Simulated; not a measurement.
# Calculated records

```xyz
5
Lattice="3.526 -0.058 0.000 1.691 3.095 0.000 0.000 0.000 18.720" Properties=species:S:1:pos:R:3 subject="Optical response of a layer of H2PdO2 (model structure)" method="DFT, PBE, plane-wave PAW, default files, scalar-relativistic, independent-particle optical response without local fields (and 2 further levels or steps)" program="unnamed code" settings_of_one_run="response mesh 16×16×1, line width 0.1 eV, carrier damping 0.1 eV, cutoff 420 eV, Fermi-Dirac occupations, smearing width 0.05 eV, geometry relaxed" cost="3 runs, 35 s in all on 4 threads of AMD EPYC 9B45 (Zen 5), shared host (the runs of this entry)" notes="Values taken over the cell’s volume include its vacuum. The program’s warnings: optics band completion and optics on partly filled bands. The Fermi-Dirac width of 0.05 eV acts as an electron temperature of 580 K in the carriers’ term. The carriers’ damping of 0.1 eV is typed, not computed; it shapes the response at the lowest energies. The run has no spin polarisation; magnetic order or correlation, untested here, could change the spectrum." gap_on_the_path="0 eV" strongest_absorbance_peak="4.56 eV" peak_absorbance="7.60 %"
Pd    1.731    1.007    9.360
O     3.439    2.001    8.476
O     0.023    0.013   10.244
H     3.415    1.987    7.501
H     5.264    3.064   11.219
```

[Logs are printed without paths, hosts, clocks, repeated set-up lines and the standing remarks that a program may print on its own settings, such as how far it seeks lower states.]

[Hosts, paths, dates, database ids (printed as entryN), source tags and the programs' standing remarks are cut or masked in the printed files.]
